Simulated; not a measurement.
# Monolayer BiBrO: surface electronic structure, part 2 of 3

How far below the vacuum do the levels of monolayer BiBrO lie, and where along the normal do they sit?

DFT, r2SCAN, plane-wave PAW, default files, scalar-relativistic (the session's first sound run).

So far, ionisation potential, upper face (eV): step 3 (relaxation) 7.60.

### 4. Bands by layer (continued)

The intensity has structure finer than the step of the table below, so its rows give means over 1 eV, whole bins alone (the curve runs from -24.7 to 1.46 eV). Peaks (eV: height): Br K-beta valence -0.7: 99.9; Br K-beta valence, E along x -0.7: 94.1; Br K-beta valence, E along y -0.7: 94.1; Br K-beta valence, E along z -0.7: 112; Br L3-N1 -13.4: 99.6.

Shapes are the site's partial DOS without matrix elements, which overweights lines from ligand s bands. The intensity by emission energy less the core level's binding energy, zero at the valence-band maximum; means over each step; 7 of 9 lines; values in % of the unpolarised maximum:

| emission energy less the core level's binding energy (eV) | Br K-beta valence | Br K-beta valence, E along x | Br K-beta valence, E along y | Br K-beta valence, E along z | Br L3-N1 | O K | O K, E along x |
| --- | --- | --- | --- | --- | --- | --- | --- |
| -24 | 0.412 | 0.413 | 0.413 | 0.411 | 0.328 | 0.0552 | 0.0570 |
| -23 | 0.469 | 0.472 | 0.472 | 0.464 | 0.432 | 1.03 | 1.08 |
| -22 | 0.510 | 0.512 | 0.512 | 0.507 | 0.514 | 0.572 | 0.592 |
| -21 | 0.548 | 0.546 | 0.546 | 0.551 | 0.626 | 0.0579 | 0.0599 |
| -20 | 0.610 | 0.604 | 0.604 | 0.621 | 0.839 | 0.0665 | 0.0760 |
| -19 | 0.689 | 0.683 | 0.683 | 0.700 | 1.17 | 0.274 | 0.379 |
| -18 | 0.765 | 0.765 | 0.765 | 0.765 | 1.69 | 0.385 | 0.532 |
| -17 | 0.851 | 0.853 | 0.853 | 0.846 | 2.73 | 0.135 | 0.164 |
| -16 | 0.970 | 0.973 | 0.973 | 0.964 | 5.28 | 0.0831 | 0.0844 |
| -15 | 1.14 | 1.14 | 1.14 | 1.13 | 14.3 | 0.103 | 0.0990 |
| -14 | 1.37 | 1.38 | 1.38 | 1.36 | 59.6 | 0.353 | 0.164 |
| -13 | 1.63 | 1.65 | 1.65 | 1.60 | 74.7 | 0.359 | 0.247 |
| -12 | 1.97 | 2.02 | 2.02 | 1.88 | 19.1 | 0.264 | 0.270 |
| -11 | 2.54 | 2.65 | 2.65 | 2.32 | 6.68 | 0.810 | 0.889 |
| -10 | 3.43 | 3.64 | 3.64 | 3.01 | 4.57 | 15.6 | 16.3 |
| -9 | 4.28 | 4.51 | 4.51 | 3.84 | 3.18 | 9.42 | 10.4 |
| -8 | 5.15 | 5.28 | 5.28 | 4.91 | 2.17 | 2.52 | 3.20 |
| -7 | 6.65 | 6.73 | 6.73 | 6.49 | 1.47 | 1.08 | 1.17 |
| -6 | 9.71 | 9.87 | 9.87 | 9.41 | 1.10 | 2.47 | 2.52 |
| -5 | 15.7 | 16.2 | 16.2 | 14.7 | 1.60 | 46.6 | 48.3 |
| -4 | 25.4 | 27.0 | 27.0 | 22.2 | 1.39 | 65.1 | 65.6 |
| -3 | 41.4 | 44.0 | 44.0 | 36.3 | 1.20 | 84.7 | 75.4 |
| -2 | 67.6 | 67.8 | 67.8 | 67.2 | 0.894 | 88.5 | 96.0 |
| -1 | 95.6 | 90.6 | 90.6 | 105 | 0.649 | 86.8 | 84.9 |
| 0 | 80.2 | 76.6 | 76.6 | 87.5 | 0.395 | 34.0 | 30.8 |

Sums over each group's atoms; left-over states aren't shared out by site. Site centres, by row:

| group | element | shell | occupied states | centre of occupied part (eV) | centre up to the window's top (eV) |
| --- | --- | --- | --- | --- | --- |
| layer 1 | Br | 4s | 1.93 | -13.06 | -12.45 |
| layer 1 | Br | 4p | 5.477 | -1.183 | -0.6428 |
| layer 2 | Bi | 6s | 1.931 | -8.386 | -7.987 |
| layer 2 | Bi | 6p | 1.708 | -5.879 | 2.096 |
| layer 2 | Bi | 5d | 9.997 | -22.55 | -22.54 |
| layer 3 | O | 2s | 3.644 | -17.33 | -15.57 |
| layer 3 | O | 2p | 10.04 | -3.044 | -1.79 |
| inner group | Bi | 6s | 1.931 | -8.386 | -7.987 |
| inner group | Bi | 6p | 1.708 | -5.879 | 2.096 |
| inner group | Bi | 5d | 9.997 | -22.55 | -22.54 |
| other layers | Br | 4s | 1.93 | -13.06 | -12.45 |
| other layers | Br | 4p | 5.477 | -1.183 | -0.6428 |

The broadened DOS, unweighted empty DOS by E, zero at the valence-band maximum; read off at these points:

E (eV), broadened DOS, unweighted empty DOS (states/eV/cell) and a bar:
```
    -0.94       0.00 
    -0.64       0.00 
    -0.34       0.00 
    -0.04       0.00 
     0.16       0.00 
     0.46       0.00 
     0.76       0.00 
     1.06       0.00 
     1.36       0.00 
     1.66       0.00 
     1.96       0.00 
     2.16       0.00 
     2.46       0.01 
     2.76       0.06 
     3.06       0.14 #
     3.36       0.38 ##
     3.66       0.92 #####
     3.96       1.87 ###########
     4.26       2.55 ###############
     4.46       2.65 ###############
     4.76       3.22 ##################
     5.06       3.79 ######################
     5.36       4.39 #########################
     5.66       5.27 ##############################
     5.96       4.26 ########################
     6.26       3.62 #####################
     6.46       4.01 #######################
     6.56       4.06 #######################
     6.76       3.32 ###################
     7.06       1.30 #######
     7.36       0.62 ####
```

Recipe: projected DOS times atomic cross section and asymmetry factor (unpolarised light, 54.7° from the beam), occupied states only, Fermi edge at 300 K, a Lorentzian width of 0.2 eV growing by 0 eV per eV of binding energy, and a resolution of 0.35 eV. Each atom is damped by exp[−depth/(λ cos θ)], θ = 30° from the normal, λ from the universal curve. Curves are cut 10 eV under the photon energy, above any shell that the free atom's threshold puts out of reach, or at the lower edge of the window: 11.2 eV at 21.2 eV, 24.8 eV at 100 eV, 24.8 eV at 1486.7 eV and 24.8 eV at 8047.8 eV. Matrix elements of the solid and inelastic losses aren't modelled, nor non-dipole terms, which matter above 3 keV.

Share of each shell in the spectrum's area (%), by photon energy:

| shell | 21.2 eV | 100 eV | 1486.7 eV | 8047.8 eV |
| --- | --- | --- | --- | --- |
| Br 4s | 0.0 | 2.5 | 4.7 | 7.8 |
| Br 4p | 52.6 | 3.1 | 9.3 | 5.6 |
| Bi 6s | 2.3 | 0.5 | 2.1 | 6.0 |
| Bi 6p | 5.7 | 0.5 | 1.2 | 3.0 |
| Bi 5d | 0.0 | 65.0 | 78.8 | 76.3 |
| O 2s | 0.0 | 7.1 | 3.3 | 1.4 |
| O 2p | 39.3 | 21.3 | 0.6 | 0.0 |

Cross sections used, in Mb an electron:

| shell | 21.2 eV | 100 eV | 1486.7 eV | 8047.8 eV |
| --- | --- | --- | --- | --- |
| Br 4s | - | 0.072 | 0.0013 | 3.9e-5 |
| Br 4p | 3.2 | 0.032 | 8.7e-4 | 9.9e-6 |
| Bi 6s | 0.44 | 0.016 | 5.5e-4 | 3.0e-5 |
| Bi 6p | 1.4 | 0.019 | 3.6e-4 | 1.7e-5 |
| Bi 5d | - | 0.42 | 0.0041 | 7.5e-5 |
| O 2s | - | 0.26 | 9.4e-4 | 7.3e-6 |
| O 2p | 2.7 | 0.29 | 6.3e-5 | 9.4e-8 |

Regions along c: top from 11.4 to 17.1 Å, middle from 9.2 to 11.4 Å. The top region's edge passes close to a layer, so the weights are only a guide.

States with weight above 0.08 nearest the zero at M of the zone, within the window kept, -5.0 to 6.1 eV (levels that the program groups as degenerate share a row):

| E (eV) | weight, total | weight, top | weight, middle |
| --- | --- | --- | --- |
| -4.42 | 2.00 | 0.42 | 1.17 |
| -3.09 | 2.00 | 0.48 | 1.04 |
| -2.38 | 2.00 | 0.96 | 0.08 |
| -1.35 | 2.00 | 0.75 | 0.50 |
| -0.95 | 2.00 | 0.01 | 1.97 |
| -0.65 | 2.00 | 0.95 | 0.10 |
| 4.25 | 2.00 | 0.71 | 0.58 |
| 5.82 | 2.00 | 0.49 | 1.01 |

States with weight above 0.08 nearest the zero at Γ of the zone, within the window kept, -5.0 to 6.1 eV (levels that the program groups as degenerate share a row):

| E (eV) | weight, total | weight, top | weight, middle |
| --- | --- | --- | --- |
| -4.68 | 2.00 | 0.13 | 1.74 |
| -1.91 | 1.00 | 0.04 | 0.91 |
| -1.74 | 2.00 | 0.12 | 1.75 |
| -1.02 | 1.00 | 0.34 | 0.33 |
| -0.87 | 1.00 | 0.26 | 0.47 |
| -0.77 | 2.00 | 0.90 | 0.20 |
| -0.68 | 1.00 | 0.48 | 0.04 |
| -0.52 | 2.00 | 0.94 | 0.11 |
| 2.85 | 1.00 | 0.24 | 0.53 |
| 3.36 | 1.00 | 0.24 | 0.52 |

States with weight above 0.08 nearest the zero at X of the zone, within the window kept, -5.0 to 6.1 eV (levels that the program groups as degenerate share a row):

| E (eV) | weight, total | weight, top | weight, middle |
| --- | --- | --- | --- |
| -3.91 | 2.00 | 0.30 | 1.40 |
| -3.28 | 2.00 | 0.09 | 1.83 |
| -2.81 | 2.00 | 0.58 | 0.85 |
| -0.66 | 2.00 | 0.79 | 0.42 |
| -0.29 | 2.00 | 0.99 | 0.01 |
| -0.09 | 2.00 | 0.64 | 0.71 |
| 4.96 | 2.00 | 0.72 | 0.55 |
| 5.60 | 2.00 | 0.68 | 0.63 |
| 6.03 | 2.00 | 0.40 | 1.20 |

The largest force component on a free atom is 0.035 eV/Å, a little over the usual target of 0.03 eV/Å.

### 5. With spin–orbit coupling

This step: DFT, r2SCAN, plane-wave PAW, default files, with spin-orbit coupling.

Spin–orbit coupling splits and shifts levels of heavy atoms, so the bands are solved again with spinors.

Contents of input.yaml:

```yaml
crystal:
  lattice:
    - [3.916, 0.0, 0.0]
    - [0.0, 3.916, 0.0]
    - [0.0, 0.0, 20.605438]
  atoms:
    - { symbol: Br, position: [0.5, 0.0, 0.6376816246] }
    - { symbol: Bi, position: [0.0, 0.5, 0.5605359807] }
    - { symbol: O, position: [0.5, 0.5, 0.5] }
    - { symbol: O, position: [0.0, 0.0, 0.5] }
    - { symbol: Bi, position: [0.5, 0.0, 0.4394640193] }
    - { symbol: Br, position: [0.0, 0.5, 0.3623183754] }
kpoints:
  mp_grid: { grid: [8, 8, 1] }
  band_path:
    path: [[0.5, 0.5, 0.0], [0.0, 0.0, 0.0], [0.5, 0.0, 0.0], [0.5, 0.5, 0.0]]
    npoints: 20
scf:
  occupations: { method: fermi_dirac, width: 0.02 }
  n_extra_bands: 18
hamiltonian:
  xc: r2scan
  pseudopotentials: { kind: paw_fr }
output:
  forces: true
  write_potential: true
  volumetric_format: []
  fatbands: true
magnetization:
  noncollinear: true
  spin_orbit: true
```

Started as:

```bash
$ dft run input.yaml --threads 2 --pin off --max-ram 4096MiB --backend cpu --events-out ev --progress --plain --runs-dir out
```

Run time: 7.7 min. Hardware: 2 threads of Arm Neoverse V2, shared host; peak memory 2.7 GiB; 15 min of CPU time.

Numbers from this step:

```yaml
free_energy: -31471.9834 eV
fermi_energy: -0.5202 eV
gap_on_the_k_mesh: 2.465 eV
gap_on_the_path: 2.458 eV
least_direct_gap_on_the_path: 2.870 eV
valence_top_on_path: 0.0061 eV
ionisation_potential_upper_face: 7.527 eV
upper_vacuum_level_less_the_lowest_empty_level_kohn_sham_affinity: 5.063 eV
ionisation_potential_lower_face: 7.527 eV
```

Electronic bands along the path, in eV, zero at the valence-band maximum; v1 is the highest filled band, c1 the lowest empty one:

| point | v4 | v3 | v2 | v1 | c1 | c2 | c3 | c4 |
| --- | --- | --- | --- | --- | --- | --- | --- | --- |
| M | -0.68 | -0.68 | -0.68 | -0.68 | 3.72 | 3.72 | 3.72 | 3.72 |
| halfway | -0.27 | -0.27 | -0.10 | -0.10 | 3.13 | 3.13 | 4.49 | 4.49 |
| Γ | -0.53 | -0.53 | -0.41 | -0.41 | 2.46 | 2.46 | 2.66 | 2.66 |
| halfway | -0.20 | -0.20 | -0.13 | -0.13 | 3.42 | 3.42 | 3.81 | 3.81 |
| X | -0.09 | -0.09 | -0.09 | -0.09 | 3.96 | 3.96 | 3.96 | 3.96 |
| halfway | -0.59 | -0.59 | -0.56 | -0.56 | 3.50 | 3.50 | 4.18 | 4.18 |
| M | -0.68 | -0.68 | -0.68 | -0.68 | 3.72 | 3.72 | 3.72 | 3.72 |

Side by side:

| quantity | this run | base run | difference |
| --- | --- | --- | --- |
| ionisation potential, upper face (eV) | 7.5275 | 7.5857 | -0.0582 |
| upper vacuum level less the lowest empty level (Kohn–Sham affinity) (eV) | 5.063 | 4.7399 | 0.323 |
| gap on the k-mesh (eV) | 2.4645 | 2.8458 | -0.381 |

The two runs differ clearly in the gap on the k-mesh: 2.46 eV against 2.85 eV.

### 6. Constant-energy maps

This step: DFT, r2SCAN, plane-wave PAW, default files, scalar-relativistic.

Analysers record intensity over the zone at fixed energy, so the same weights are taken on a square grid of wave vectors.

Contents of input.yaml:

```yaml
crystal:
  lattice:
    - [3.916, 0.0, 0.0]
    - [0.0, 3.916, 0.0]
    - [0.0, 0.0, 20.605438]
  atoms:
    - { symbol: Br, position: [0.5, 0.0, 0.6376816246] }
    - { symbol: Bi, position: [0.0, 0.5, 0.5605359807] }
    - { symbol: O, position: [0.5, 0.5, 0.5] }
    - { symbol: O, position: [0.0, 0.0, 0.5] }
    - { symbol: Bi, position: [0.5, 0.0, 0.4394640193] }
    - { symbol: Br, position: [0.0, 0.5, 0.3623183754] }
kpoints:
  mp_grid: { grid: [8, 8, 1] }
scf:
  occupations: { method: fermi_dirac, width: 0.02 }
  n_extra_bands: 9
hamiltonian:
  xc: r2scan
  pseudopotentials: { kind: paw }
output:
  forces: true
  write_potential: true
  volumetric_format: []
  eigenstates:
    kpoints:
      - [0.3798655, 0.3798655, 0.0]
      - [0.4573823, 0.3798655, 0.0]
      - [-0.4651009, 0.3798655, 0.0]
      - [-0.3875841, 0.3798655, 0.0]
      - [-0.3100673, 0.3798655, 0.0]
      - [-0.2325504, 0.3798655, 0.0]
      # [... 37 more points ...]
      - [0.0, -0.0775168, 0.0]
      - [0.0, 0.0, 0.0]
    e_range: [-3.0, 1.5]
    unfold:
      supercell_matrix: [[1, 0, 0], [0, 1, 0], [0, 0, 1]]
      layers:
        axis: 3
        edges: [0.168195, 0.446932, 0.447032, 0.552967, 0.553067, 0.831805]
```

Wall time 31 s (2 threads); peak memory 1.2 GiB; 63 s of CPU time.

This step gave:

| Quantity | Value |
| --- | --- |
| free energy | -31547.1704 eV |
| Fermi energy | -0.3780 eV |
| gap on the k-mesh | 2.846 eV |
| ionisation potential, upper face | 7.586 eV |
| upper vacuum level less the lowest empty level (Kohn–Sham affinity) | 4.740 eV |
| ionisation potential, lower face | 7.586 eV |

A(k, E = -0.30 eV), top over kx and ky. Zero: valence-band maximum; centre [0, 0, 0]; axes [1, 0, 0], [0, 1, 0].

Values in eV⁻¹, 12 rows by 16 columns, each cell a mean:
```
0.55 0.47 0.48 0.58 0.82 1.22 1.51 1.92 1.92 1.51 1.22 0.82 0.58 0.48 0.47 0.55
0.47 0.44 0.44 0.49 0.62 1.08 1.75 2.14 2.14 1.75 1.08 0.62 0.49 0.44 0.44 0.47
0.59 0.48 0.50 0.62 0.89 1.23 1.42 1.85 1.85 1.42 1.23 0.89 0.62 0.50 0.48 0.59
0.96 0.67 0.71 1.01 1.21 1.04 0.98 1.52 1.52 0.98 1.04 1.21 1.01 0.71 0.67 0.96
1.33 1.44 1.42 1.28 0.98 0.86 1.12 1.62 1.62 1.12 0.86 0.98 1.28 1.42 1.44 1.33
1.77 2.08 2.05 1.71 1.45 1.48 1.58 1.40 1.40 1.58 1.48 1.45 1.71 2.05 2.08 1.77
1.77 2.08 2.05 1.71 1.45 1.48 1.58 1.40 1.40 1.58 1.48 1.45 1.71 2.05 2.08 1.77
1.33 1.44 1.42 1.28 0.98 0.86 1.12 1.62 1.62 1.12 0.86 0.98 1.28 1.42 1.44 1.33
0.96 0.67 0.71 1.01 1.21 1.04 0.98 1.52 1.52 0.98 1.04 1.21 1.01 0.71 0.67 0.96
0.59 0.48 0.50 0.62 0.89 1.23 1.42 1.85 1.85 1.42 1.23 0.89 0.62 0.50 0.48 0.59
0.47 0.44 0.44 0.49 0.62 1.08 1.75 2.14 2.14 1.75 1.08 0.62 0.49 0.44 0.44 0.47
0.55 0.47 0.48 0.58 0.82 1.22 1.51 1.92 1.92 1.51 1.22 0.82 0.58 0.48 0.47 0.55
```
Columns: kx (Å⁻¹) from -0.995 to 0.995; rows upwards: ky (Å⁻¹) from -0.995 to 0.995.

A(k, E = -0.80 eV), top over kx and ky. Zero: valence-band maximum; centre [0, 0, 0]; axes [1, 0, 0], [0, 1, 0].

Ten even steps from '0' (1.00 eV⁻¹) to '9' (3.10 eV⁻¹):
```
00000262126200000
00000362026300000
00000362026300000
00000362126300000
00000142024100000
23331033133013332
66664345454346666
22222356665322222
10010146964101001
22222356665322222
66664345454346666
23331033133013332
00000142024100000
00000362126300000
00000362026300000
00000362026300000
00000262126200000
```
Columns: kx (Å⁻¹) from -0.995 to 0.995; rows upwards: ky (Å⁻¹) from -0.995 to 0.995.

Levels are drawn here with a half width of 0.2 eV, so heights of A(k,E) don't compare between steps with other widths.

In the map at -0.30 eV the intensity peaks 0.75 Å⁻¹ from the map's centre (the map runs past the first zone), and 72 % of the points pass 30 % of that peak; the grid step of 0.12 Å⁻¹ is coarse against sharp contours.

### 7. Spin texture

This step: DFT, r2SCAN, plane-wave PAW, default files, with spin-orbit coupling.

Spinor states on a small grid round the zone centre. With an inversion centre and no moments every level is a pair of opposite spins, so no net spin is expected.

Contents of input.yaml:

```yaml
crystal:
  lattice:
    - [3.916, 0.0, 0.0]
    - [0.0, 3.916, 0.0]
    - [0.0, 0.0, 20.605438]
  atoms:
    - { symbol: Br, position: [0.5, 0.0, 0.6376816246] }
    - { symbol: Bi, position: [0.0, 0.5, 0.5605359807] }
    - { symbol: O, position: [0.5, 0.5, 0.5] }
    - { symbol: O, position: [0.0, 0.0, 0.5] }
    - { symbol: Bi, position: [0.5, 0.0, 0.4394640193] }
    - { symbol: Br, position: [0.0, 0.5, 0.3623183754] }
kpoints:
  mp_grid: { grid: [8, 8, 1] }
  band_path:
    path:
      - [-0.2493003, -0.2493003, 0.0]
      - [-0.1869752, -0.2493003, 0.0]
      - [-0.1246502, -0.2493003, 0.0]
      - [-0.0623251, -0.2493003, 0.0]
      - [0.0, -0.2493003, 0.0]
      - [0.0623251, -0.2493003, 0.0]
      # [... 73 more points ...]
      - [0.1869752, 0.2493003, 0.0]
      - [0.2493003, 0.2493003, 0.0]
    npoints: 1
scf:
  occupations: { method: fermi_dirac, width: 0.02 }
  n_extra_bands: 18
hamiltonian:
  xc: r2scan
  pseudopotentials: { kind: paw_fr }
output:
  forces: true
  write_potential: true
  volumetric_format: []
  fatbands: true
magnetization:
  noncollinear: true
  spin_orbit: true
```

Elapsed: 9.1 min, on 2 threads; peak memory 3 GiB; 18 min of CPU time.

This step gave:

```yaml
free_energy: -31471.9834 eV
fermi_energy: -0.5202 eV
gap_on_the_k_mesh: 2.465 eV
ionisation_potential_upper_face: 7.527 eV
upper_vacuum_level_less_the_lowest_empty_level_kohn_sham_affinity: 5.063 eV
ionisation_potential_lower_face: 7.527 eV
```

The spin that the program lists for each member of a degenerate pair is arbitrary, and the pair's sum vanishes, so no texture is drawn.

(Continued in part 3 of 3.)

[Logs are printed without paths, hosts, clocks, repeated set-up lines and the standing remarks that a program may print on its own settings, such as how far it seeks lower states.]

[Hosts, paths, dates, database ids (printed as entryN), source tags and the programs' standing remarks are cut or masked in the printed files.]

[Maps of the electrostatic potential energy from the program leave out the sawtooth potential of an applied field or a dipole correction, so their vacuum need not be flat; work functions include it.]
